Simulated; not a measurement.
# V_Ca (+1) in a 64-atom cell of CaO (Fm-3m), part 2 of 2

Wanted: the geometry of V_Ca at charge +1 in CaO (Fm-3m), and the states that it brings. We take a cell of 64 host atoms with 1 Ca taken out.

Plane-wave PAW DFT, r2SCAN; relaxation and single points of a defect supercell at fixed charge in a uniform background.

So far: Starting point; Geometry, r2SCAN.

## 3. Levels and charges at this geometry

Level of this step: plane-wave PAW DFT, r2SCAN; single point of a charged defect supercell on the structure relaxed with r2SCAN; PAW set soft_1.

Defect states can disperse in a cell of this size, so the energy is taken again at a 2×2×2 shifted mesh, on the relaxed structure. This run also reports how far each state near the gap is spread, and the spin density at the nuclei.

The sampling is now a 2×2×2 shifted mesh.

qp1_M1.point/input.yaml reads:

```yaml
crystal:
  checkpoint: "../qp1_M1.relax.run"
  host: checkpoint
total_charge: 1
basis:
  ecutwfc: 500
  xc_grid: 2
hamiltonian:
  xc: r2scan
  pseudopotentials: { kind: paw, paw: { folder: soft_1 } }
kpoints:
  mp_grid: { grid: [2, 2, 2], shift: [0.5, 0.5, 0.5] }
magnetization:
  spin_polarized: true
  initial_magnetization: 1
  spin_locking: { lock_magnetization: hard }
scf:
  occupations: { method: fermi_dirac, width: 0.01 }
  max_iter: 100
output:
  forces: true
  eigenvalues: true
  charged_corrections:
    epsilon: 3.85
    static_epsilon: 16.67
    defect_position: [0.5, 0.5, 0.5]
  eigenstates: { localisation: true }
  populations: true
  efg: {}
checkpoint:
  read: "../qp1_M1.relax.run"
  write: "../qp1_M1.point.run"
  compress: false
  write_wavefunctions: false
  write_every: 100000
```

On the command line:

```
> dft run input.yaml --threads 4 --pin off --max-ram 15073MiB --backend cpu --events-out ev --progress --plain --runs-dir out
```

Numbers of over 12 decimals in the logs are rounded to 6 here.

Log:

```text
[...]
crystal.checkpoint: the structure is that of <dir>, a `relax` run, at its step 7: its result, under r2scan at a charge of 1 e; 63 atoms read, 0 with a starting moment; crystal.structure_sha256 for this input is
[...]
Crystal: 63 atoms, lattice volume = 882.186 Å³
Basis set: ecut = 500 eV, 22335 PW (Γ), exchange–correlation on 144×144×144 points (8 copies of the dense FFT grid, shifted against one another)
Bands: 314, of which v1, the nominal top of the filled ones, is band 251 counted from 1 (250 counted from 0)
Symmetry: 1 space group operations
[...]
k-points: 4 of 8 (time reversal used)
[...]
Stability of the state it starts from, as read at its close in the collinear treatment: not read, because the mixer in use, unlike msr1, does not test its closes by its own steps (another_mixer); its run was given moments
Starting moments: Σ|m| = 1 μB on 63 of 63 sites; this step starts from the density that it was given
[...]
SCF iter   1: F=—  HF=-74787.066861 eV  |F-HF|=—  |Δ(HF+E_count)|=         —  Δρ=1.92e-3 (↑1.92e-3 ↓1.05e-3)  dr2=2.52e-2  dr2_τ=3.13e-4  dr2_m=9.52e-3  M=1.000 μB ∫|m|=2.965 μB  β_m=1.20  ethr=5.03e-6  ⟨swp⟩=17.4  Hψ=26152  notcnv=0  defer=171
[...]
spin=Collinear: Kerker preconditioning applied to the charge; magnetization (m = ρ↑ − ρ↓) channel mixes plain (no charge-response kernel on spin).
SCF iter   2: F=—  HF=-74787.073244 eV  |F-HF|=—  |Δ(HF+E_count)|=   6.38e-3  Δρ=1.23e-3 (↑1.23e-3 ↓9.52e-4)  dr2=2.17e-2  dr2_τ=8.63e-5  dr2_m=7.41e-4  M=1.000 μB ∫|m|=2.944 μB  β_m=1.20  ethr=5.02e-6  ⟨swp⟩=2.8  Hψ=4060  notcnv=0  defer=357  κ⁻¹=1.0e0(r=1)
[...]
SCF iter  18: F=-74787.078101 eV  HF=-74787.078101 eV  |F-HF|=3.25e-8  |Δ(HF+E_count)|=   7.99e-9  Δρ=1.51e-6 (↑1.51e-6 ↓1.40e-6)  dr2=7.81e-8  dr2_τ=4.44e-10  dr2_m=7.26e-10  M=1.000 μB ∫|m|=2.932 μB  ethr=2.00e-11  ⟨swp⟩=19.9  Hψ=14133  notcnv=0
SCF 1 converged in 18 iterations: F = -74787.078101 eV  dr2 = 7.81e-8
[...]
this state was not tested for a lower state beside it, because the mixer in use, unlike msr1, does not test its closes by its own steps (another_mixer; see scf.mixing.algorithm and scf.lower_state_search)
SCF converged after 18 iterations
Magnetization: 1.0000 μB (251.0000 up, 250.0000 down)
Absolute magnetization: 2.9498 μB (∫|ρ↑−ρ↓|, with the PAW one-centre terms)
[...]
Per-site moments (μB) at R_I (Å): [(0.00129704, 0.987026), (0.000775716, 0.985262), (0.000837422, 0.987168), [... 60 left out ...]
Free energy (F): -74787.078101 eV
[...]
Internal energy: -74787.064386 eV  (E = F + TS)
E sigma→0 (E₀):  -74787.071244 eV
Entropy (-TS):   -0.013715 eV (-0.218 meV/atom)
Fermi energy:    6.840317 (↑ 6.840245, ↓ 6.966122) eV
[...]
--- Forces (eV/Å), atoms counted from 1 ---
  atom   1  Ca     0.00083771    -0.00065708    -0.00064457
  atom   2  Ca     0.00830325    -0.03256599     0.01459543
  [... 25 atoms left out ...]
  atom  28  Ca    -0.00453690     0.01267550    -0.00691144
  [... 2 atoms left out ...]
  atom  31  O      0.00076646     0.03251963     0.02760331
  [... 10 atoms left out ...]
  atom  42  Ca     0.00787057    -0.01109256     0.00234013
  [... 1 atom left out ...]
  atom  44  Ca     0.00781788    -0.01304524     0.00620567
  [... 1 atom left out ...]
  atom  46  O      0.03490498     0.00046581     0.03241038
  [... 3 atoms left out ...]
  atom  50  Ca    -0.00569050     0.01031126    -0.00248568
  [... 2 atoms left out ...]
  atom  53  O      0.02935262     0.03173510    -0.00154639
  [... 6 atoms left out ...]
  atom  60  O     -0.02617464    -0.03267678     0.00173547
  atom  61  O     -0.03181896    -0.00074312    -0.03286216
  atom  62  O      0.00285638    -0.03358938    -0.02806254
  [... 1 atom left out ...]
  max |Σ_I F_I| component: 9.16e-2 eV/Å
--- PAW observables at the nuclei: V_zz in 10²¹ V/m², potentials from the cell's mean, atoms counted from 1 ---
  [... 54 lines on atoms farther from the defect left out ...]
  atom  28  Ca V_zz =    +0.747986   η = 0.1502   by run symmetry: allowed
            electrostatic potential = -2216.309999 V   contact ρ = 41613.832549 e/Å³   contact ρ_s (e/Å³): all electrons -0.045815, valence -0.048130
  [... 4 lines on atoms farther from the defect left out ...]
  atom  31  O  V_zz =    +7.393759   η = 0.0083   by run symmetry: allowed
[...]
atom  42  Ca V_zz =    +0.742335   η = 0.1598   by run symmetry: allowed
[...]
atom  44  Ca V_zz =    +0.740252   η = 0.1569   by run symmetry: allowed
[...]
atom  46  O  V_zz =    +7.344629   η = 0.0023   by run symmetry: allowed
[...]
atom  50  Ca V_zz =    +0.742762   η = 0.1607   by run symmetry: allowed
[...]
atom  53  O  V_zz =    +7.399336   η = 0.0077   by run symmetry: allowed
[...]
atom  60  O  V_zz =    +7.406082   η = 0.0079   by run symmetry: allowed
[...]
atom  61  O  V_zz =    +7.353948   η = 0.0021   by run symmetry: allowed
[...]
atom  62  O  V_zz =    +7.412748   η = 0.0086   by run symmetry: allowed
[...]
--- Charged-cell corrections in eV (Makov–Payne, q = +1.000 e, ε = 3.850 of the electrons, 16.670 with the ions) ---
[...]
E_corr1          = +0.553239  (monopole, q²α_M/2εL)
  F Makov-Payne    = n/a  (the rows are of the electrons' constant alone; dft place-levels tells what screens the charge)
[...]
--- Band table (eV; the first three rows and the last of 8) ---
[...]
[... further k-points left out ...]
--- Löwdin populations: 63 sites ---
  site symbol       q [e]    m [muB]
     0     Ca      8.3321     0.0024
     1     Ca      8.3330     0.0014
  [... 25 atoms left out ...]
    27     Ca      8.3237    -0.0027
  [... 2 atoms left out ...]
    30      O      7.1931     0.3115
  [... 10 atoms left out ...]
    41     Ca      8.3237    -0.0027
  [... 1 atom left out ...]
    43     Ca      8.3237    -0.0027
  [... 1 atom left out ...]
    45      O      7.1937     0.3086
  [... 3 atoms left out ...]
    49     Ca      8.3237    -0.0027
  [... 2 atoms left out ...]
    52      O      7.1931     0.3118
  [... 6 atoms left out ...]
    59      O      7.1929     0.3120
    60      O      7.1935     0.3089
    61      O      7.1928     0.3121
  [... 1 atom left out ...]
  spilling = 0.017634 (of n_electrons = 501.000000)
```

Elapsed: 7.5 min, on 4 threads of Arm Neoverse V2, shared host; peak memory 6.9 GiB.

The column dr2 measures how far the density is from self-consistency, as an energy; F and HF (Harris–Foulkes) agree once it is small.

Under r2SCAN at a 2×2×2 shifted mesh the largest force component on this structure is 0.03 eV/Å.

From eigenstates.tsv, first k-point; energies on the run's zero. The participation number counts the atoms that a state is spread over, of 63; bands count from 0.

```tsv
spin	band	energy (eV)	occupation	participation	largest share on	share
down	244	6.637	1.00	30.4	O45	0.05
down	245	6.638	1.00	30.7	O14	0.06
down	246	6.665	1.00	26.7	O14	0.06
down	247	6.728	1.00	10.5	O61	0.13
down	248	6.776	1.00	32.9	O15	0.04
down	249	6.779	1.00	33.2	O22	0.04
down	250	7.156	0.00	6.1	O60	0.25
down	251	7.157	0.00	6.1	O61	0.25
down	252	11.940	0.00	52.6	Ca1	0.03
down	253	11.942	0.00	51.4	Ca17	0.03
down	254	11.945	0.00	51.3	Ca1	0.03
up	246	6.605	1.00	25.5	O14	0.07
up	247	6.656	1.00	29.1	O8	0.06
up	248	6.656	1.00	28.8	O63	0.06
up	249	6.696	1.00	27.3	O14	0.05
up	250	6.837	0.59	29.8	O22	0.05
up	251	6.843	0.43	28.7	O13	0.05
up	252	11.937	0.00	52.8	Ca1	0.03
up	253	11.942	0.00	51.5	Ca17	0.03
up	254	11.944	0.00	51.7	Ca1	0.03
up	255	12.464	0.00	51.5	Ca20	0.03
up	256	12.483	0.00	50.3	Ca28	0.03
```

Valence electrons by atom (Löwdin), nearest atoms first, with the excess over far atoms of the same element, which can also hold differences between inequivalent host sites (the log counts sites from 0):

```tsv
atom	distance from the centre (Å)	electrons	excess
O62	2.55	7.193	-0.143
O46	2.56	7.194	-0.142
O53	2.56	7.193	-0.142
O61	2.56	7.194	-0.142
O60	2.56	7.193	-0.143
O31	2.56	7.193	-0.142
Ca44	3.35	8.324	-0.009
Ca42	3.35	8.324	-0.009
```

The largest moments in the atoms' spheres: O62 0.28, O60 0.28, O53 0.28, O31 0.28, O61 0.28, O46 0.28 μB.

From the caveats of place-levels on the r2SCAN run of this state at a 2×2×2 shifted mesh, each cut to its opening words:

- charge +1 (1 μB): it parts from the run at its places by a charge that spreads by about 2.7 Å along one vector (1.7 Å or more is wide), by its potential at epsilon 3.85, taken [...]
- charge +1 (1 μB): a band-filling correction moves a carrier to the host's band edge, which changes its energy by -0.299 eV
- charge +1 (1 μB): flagged: stability check not made

## 4. Summary of results

| Property | Result |
| --- | --- |
| charge | +1 |
| total moment | 1.00 μB, locked in the input |
| energy gained in the first finished relaxation of this state as set up | 1.49 eV, from the randomly displaced start |
| largest displacement from the ideal sites | 0.16 Å |
| atoms nearest to the centre | O 2.55, O 2.56, O 2.56, O 2.56, O 2.56, O 2.56 Å |
| states at the filling edge | filled in part |
| largest moment in an atom's sphere | 0.28 μB on O62; 5 others come within a tenth of that |

What this shows: At charge +1 the cell relaxes by 1.49 eV from its start (a figure that depends in part on that start) in its first finished relaxation; after the last one (r2SCAN) atoms stand up to 0.16 Å from the ideal sites. place-levels (r2SCAN) holds charge +1 at 1 μB, and puts (+1/0) at 0.00 eV (with band filling) above the valence top, with a gap of 4.20 eV. The energy fell by 1.487 eV from the randomly displaced start; against the sites as typed, O31 ends farthest off, by 0.16 Å, once the mean shift is taken out. Against a neutral run at the same places, place-levels reads the difference in charge as wide (2.75 Å where it is widest against the cell, wide from 1.66 Å); the carrier so read can be that of either run. Under r2SCAN at a 2×2×2 shifted mesh, some levels at the filling edge are filled in part, under a smearing of 0.01 eV. Under r2SCAN at a 2×2×2 shifted mesh, the place-levels run that reads this state adds a band-filling term of -0.30 eV, which it does where it finds carriers beyond a band edge of the host. Limits: r2SCAN makes the gap too small and tends to spread out bound carriers.

[Logs are printed without paths, hosts, clocks, repeated set-up lines and the standing remarks that a program may print on its own settings, such as how far it seeks lower states.]

[Hosts, paths, dates, database ids (printed as entryN), source tags and the programs' standing remarks are cut or masked in the printed files.]

[A defect's name tells the site on which it was built; relaxed atoms can leave that site.]

[For some hosts the program warned that the k-mesh of the response run may be too coarse for force constants and the static dielectric constant; such warnings are not shown here.]
